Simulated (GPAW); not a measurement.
# Core-hole calculation of the O K edge in SrOsO3 (Pm-3m), part 2 of 2

Aim: the near-edge shape at the O K edge of SrOsO3 (Pm-3m), and what the core hole does to it.

GPAW 26.7.0; X-ray absorption from dipole matrix elements to empty bands, plane-wave PAW LDA.

So far. Step 5 (Spectrum with XCH, O atom 3): Main maxima below 24 eV (height): 2.0 eV (0.89), 4.3 eV (2.88), 10.2 eV (1.53) and 18.1 eV (0.96).  Step 5 (Spectrum with XCH, O atom 3): The total-energy difference is 534.46 eV. One term is added: -8.83 eV, since the hole is spin-paired here and a spin-polarised one costs that much less in the free atom (computed apart). The photon energy is then 525.63 eV.

## 9. Spectrum with XCH, O atom 3

Another set-up is tried: cutoff (eV) to 160.

xas.py

```python
import numpy as np
from ase import Atoms
from ase.parallel import parprint, paropen
from gpaw import GPAW, PW, FermiDirac, Mixer, MixerDif, setup_paths
from gpaw.test import gen
setup_paths.insert(0, '.')
gen('O', name='fch1s', xcname='LDA', corehole=(1, 0, 1), write_xml=True)
from gpaw.mpi import world
world.barrier()

atoms = Atoms('Os2Sr2O6',
    cell=[[3.992358, 0, 3.992358],
     [0, 3.992358, 3.992358],
     [0, -3.992358, 3.992358]],
    scaled_positions=[[0.5, 0.25, 0.75],
     [0.5, 0.75, 0.25],
     [0, 0, 0],
     [0, 0.5, 0.5],
     [0, 0.5, 0],
     [0, 0, 0.5],
     [0.5, 0, 0],
     [0.5, 0.5, 0.5],
     [0.5, 0, 0.5],
     [0.5, 0.5, 0]],
    pbc=True)
atoms.calc = calc = GPAW(legacy_gpaw=True, mode=PW(160, force_complex_dtype=True), xc='LDA', setups={4: 'fch1s'},
    kpts={'size': (6, 6, 6), 'gamma': True}, occupations=FermiDirac(0.1),
    charge=-1, mixer=Mixer(0.1, 5, 50), maxiter=150,
    convergence={'density': 0.0001, 'eigenstates': 1e-6}, txt='scf.txt')
energy = atoms.get_potential_energy() + calc.get_reference_energy()
ef = calc.get_fermi_level()
out = dict(energy=energy, fermi=ef, forces=atoms.get_forces().tolist())
parprint(f'all-electron energy {energy:.4f} eV, Fermi level {ef:.4f} eV')
ev = np.array([[calc.get_eigenvalues(k, s) for k in range(len(calc.get_ibz_k_points()))] for s in range(calc.get_number_of_spins())])
out['homo'], out['lumo'], out['counts'] = ev[ev < ef].max(), ev[ev > ef].min(), sorted(set((ev < ef).sum((0, 2)).tolist()))
out['filled'] = (ev[:, 0] < ef).sum(1).tolist()

from ase.units import Ha
from gpaw.xas import dipole_matrix_elements
nb = int(calc.get_number_of_electrons() / 2) + 89
top, nb = nb, nb + 8 + nb // 12
nscf = calc.fixed_density(kpts={'size': (5, 5, 5), 'gamma': True}, nbands=nb,
    convergence={'bands': top, 'eigenstates': 5e-3}, maxiter=60, txt='nscf.txt')
cell = atoms.cell.array
ops = [cell.T @ U.T @ np.linalg.inv(cell.T) for U in nscf.wfs.kd.symmetry.op_scc]
E = np.arange(-6, 34, 0.1)
fwhm = np.interp(E, [4, 25], [0.9, 3.5])
Y, X, zero, highest = 0, 0, 1e9, 1e9
for spin in range(nscf.get_number_of_spins()):
    wfs = nscf.wfs
    mine = wfs.bd.get_slice()  # this rank's bands
    A = dipole_matrix_elements(wfs.setups[4])
    eps = np.zeros((wfs.kd.nibzkpts, nb))
    d = np.zeros((3, A.shape[1], wfs.kd.nibzkpts, nb), complex)
    for kpt in wfs.kpt_u:
        if kpt.s == spin and 4 in kpt.P_ani:
            eps[kpt.k, mine] = kpt.eps_n * Ha
            d[:, :, kpt.k, mine] = (kpt.weight * wfs.nspins / 2) ** 0.5 * np.inner(A, kpt.P_ani[4])
    world.sum(eps)
    world.sum(d)
    T = np.einsum('amkn,bmkn->abkn', d, d.conj()).real
    T = sum(np.einsum('ai,ijkn,bj->abkn', R, T, R) for R in ops) / len(ops)
    empty = eps > ef
    zero, highest = min(zero, eps[empty].min()), min(highest, eps[:, top - 1].min())
    lines = [(eps, T, empty)] if spin == 0 else lines + [(eps, T, empty)]
for eps, T, empty in lines:
    f = np.einsum('aakn->akn', T).reshape(3, -1)
    x = eps.ravel() - zero
    w = np.interp(x, E, fwhm) / 2.35482
    g = np.exp(-0.5 * ((E[:, None] - x) / w) ** 2) / (w * (2 * np.pi) ** 0.5)
    Y = Y + (f * empty.ravel()) @ g.T
    X = X + (f * ~empty.ravel()) @ g.T
out.update(E=E.round(2).tolist(), xas=Y.tolist(), xes=X.tolist(), zero=zero, valid=highest - zero, nk=len(eps), nb=nb)
for i in range(0, len(E), 10):
    parprint(f'{E[i]:7.2f}', *(f'{v:10.3e}' for v in Y[:, i]))
import json
with paropen('out.json', 'w') as f:
    json.dump(out, f)
```

The run is started by

```bash
$ OMP_NUM_THREADS=1 mpirun -n 4 gpaw python xas.py
```

Elapsed: 24 s, on 4 MPI ranks of Intel Xeon Platinum 8488C (Sapphire Rapids), shared host; peak memory 0.23 GiB; 95 s of CPU time.

The run finished. A setting was moved off its sound value on purpose, so it serves as a test and not as the result.

The fault put into the input: the cutoff is far too low.

This run also has another mesh (5×5×5 against 8×8×8), so part of the 33 % r.m.s. difference comes from the mesh. The highest intensity below 16 eV goes from 4.3 eV (2.88) to 5.1 eV (1.99).

```tsv
E (eV)	first run	this run
-2.0	0.00	0.00
-0.5	0.06	0.17
1.0	0.64	0.36
2.5	0.83	0.85
4.0	2.64	1.62
5.5	1.54	1.82
7.0	0.49	1.03
8.5	1.23	1.05
10.0	1.50	1.14
11.5	1.12	1.52
13.0	0.54	0.96
14.5	0.32	0.48
16.0	0.62	0.53
17.5	0.93	0.73
19.0	0.87	0.92
20.5	0.58	0.71
22.0	0.42	0.49
23.5	0.39	0.38
25.0	0.50	0.40
26.5	0.68	0.50
28.0	0.89	0.63
29.5	1.08	0.79
31.0	1.14	0.92
```

## 10. With and without the hole

Both curves are counted from their own zero, so only the shift of weight within the empty states shows.

```tsv
E (eV)	no hole	XCH
-2.0	0.00	0.00
-1.0	0.02	0.00
0.0	1.45	0.31
1.0	0.58	0.64
2.0	0.42	0.89
3.0	0.43	1.08
4.0	1.22	2.64
5.0	2.04	2.32
6.0	2.36	0.78
7.0	1.09	0.49
8.0	0.67	0.97
9.0	0.89	1.32
10.0	1.17	1.50
11.0	1.50	1.33
12.0	1.50	0.94
13.0	1.11	0.54
14.0	0.58	0.31
15.0	0.36	0.38
16.0	0.43	0.62
17.0	0.64	0.85
18.0	0.82	0.96
19.0	0.87	0.87
20.0	0.75	0.67
21.0	0.59	0.51
22.0	0.46	0.42
23.0	0.36	0.38
24.0	0.32	0.41
25.0	0.34	0.50
26.0	0.40	0.61
27.0	0.47	0.75
28.0	0.55	0.89
29.0	0.66	1.03
30.0	0.78	1.12
31.0	0.91	1.14
32.0	0.99	1.11
```

With each curve scaled to its own mean, the area from −2 to 6 eV with the hole is 8.3 against 7.4, and the centre of weight from −1 to 20 eV moves by -0.1 eV (first and strongest maxima below 20 eV: 0.2 eV (1.63), 5.8 eV (2.41) and 11.5 eV (1.56) without the hole, 2.0 eV (0.89), 4.3 eV (2.88), 10.2 eV (1.53) and 18.1 eV (0.96) with it); the shape changes all the same, by 53 % r.m.s.

## 11. What came out

```yaml
absorber_and_edge: O K, atom 3 of the ground-state input (counted from 1)
surroundings: 2 Os at 2.00 Å (linear, site symmetry 4/mmm)
highest_intensity_below_16_ev: 4.3 eV above the zero, height 2.88
photon_energy_of_the_zero_with_the_added_terms: 525.6 eV (raw 534.5 eV; LDA puts this hole about 4 eV below PBE, itself good to a few eV)
```

In words: The O K edge of atom 3, with 2 Os at 2.00 Å (linear, site symmetry 4/mmm), has its highest intensity of the first 16 eV at 4.3 eV above the zero, near 530 eV in photon energy (LDA puts this hole about 4 eV below PBE, itself good to a few eV), 2.9 times the mean level of the first 20 eV (Gaussian full width 0.9 eV up to 4 eV, rising linearly to 3.5 eV at 25 eV). With each curve scaled to its own mean, the area from −2 to 6 eV with the hole is 8.3 against 7.4, and the centre of weight from −1 to 20 eV moves by -0.1 eV (first and strongest maxima below 20 eV: 0.2 eV (1.63), 5.8 eV (2.41) and 11.5 eV (1.56) without the hole, 2.0 eV (0.89), 4.3 eV (2.88), 10.2 eV (1.53) and 18.1 eV (0.96) with it); the shape changes all the same, by 53 % r.m.s. A cell with holes 4.0 Å apart changes the curve by 39 % r.m.s. (22 % after the best shift). The unit cell's mesh shows no gap over 0.35 eV. That is right for a metallic compound; for a small-gap or correlated insulator it would be the fault of the functional or of the assumed magnetic order, and the hole would be screened too well. The holes are only 5.6 Å apart, so the shape is probably not converged with cell size; no larger cell was run here. Lifetime broadening is put in by hand, and intensities beyond about 20 eV depend on it and on the partial waves; weight that the partial waves miss at high energy is lost. The structure is a computed Materials Project entry and may be a hypothetical form.

[Logs are printed without paths, hosts, clocks, repeated set-up lines and the standing remarks that a program may print on its own settings, such as how far it seeks lower states.]

[Hosts, paths, dates, database ids (printed as entryN), source tags and the programs' standing remarks are cut or masked in the printed files.]

[Lists of maxima count a maximum above −3 eV only where it reaches 4 % of the highest in the window and stands out from its surroundings by 2 % of it (1.5 % where it reaches 55 %); shoulders and weaker maxima are passed over, and of the rest the first, up to two pre-edge ones and the few strongest are named.]
